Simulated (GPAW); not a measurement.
CsPbBr3 (Pm-3m), treated twice.

```xyz
5
Lattice="5.9486 0.0000 0.0000 0.0000 5.9486 0.0000 0.0000 0.0000 5.9486" Properties=species:S:1:pos:R:3 pbc="T T T"
Cs    0.0000    0.0000    0.0000
Pb    2.9743    2.9743    2.9743
Br    2.9743    2.9743    0.0000
Br    2.9743    0.0000    2.9743
Br    0.0000    2.9743    2.9743
```

The cell and positions are those that the Materials Project relaxed with its own functionals (PBE, PBE+U or r2SCAN), kept fixed. Spin-orbit coupling is left out unless a run names it.

The first (GPAW, G0W0 on LDA, PAW, 4×4×4 mesh, 342 bands, screening to 80 eV, Godby-Needs plasmon pole) moved the gap on the mesh from 1.48 eV to 2.37 eV.

Q: What gap does the second give (GPAW, G0W0 on LDA, PAW, 4×4×4 mesh, 342 bands, screening to 80 eV, full frequency, Hilbert transform)?

2.38 eV, that is +0.01 eV from the first. These two treatments agree here; that need not hold for other pole counts or grids.

These stock PAW sets were not made for GW; the filled d or f shell of Br lies in the frozen core, which bears on start and correction.

In the G0W0 run levels were corrected at 2 k points alone, so a gap called «on the mesh» is the least over those, and an edge elsewhere would be missed.

Measured cost of this study's runs, whether or not they are used above (GPAW, LDA, CsPbBr3, 5 atoms, k-mesh 4×4×4, cutoff 450 eV), all on 8 MPI ranks of Intel Xeon Platinum 8488C (Sapphire Rapids), shared host:

| run | bands | screening cutoff | frequencies | wall time |
| --- | --- | --- | --- | --- |
| states at fixed density | 352 | – | – | 1.9 min |
| G0W0 | 342 | 80 eV | plasmon pole | 3.3 min |
| G0W0 | 342 | 80 eV | full frequency | 4.7 min |

Each time is that of one step. Some steps read the files of earlier runs, which need not all be listed here.

[Paths, hosts, dates, memory and timing lines, banners, echoed tables and standing remarks are left out of the program output.]

[Logs are printed without paths, hosts, clocks, repeated set-up lines and the standing remarks that a program may print on its own settings, such as how far it seeks lower states.]

[Runs of the session that timed out or met a known fault of the program may be left out.]

[Hosts, paths, dates, database ids (printed as entryN), source tags and the programs' standing remarks are cut or masked in the printed files.]
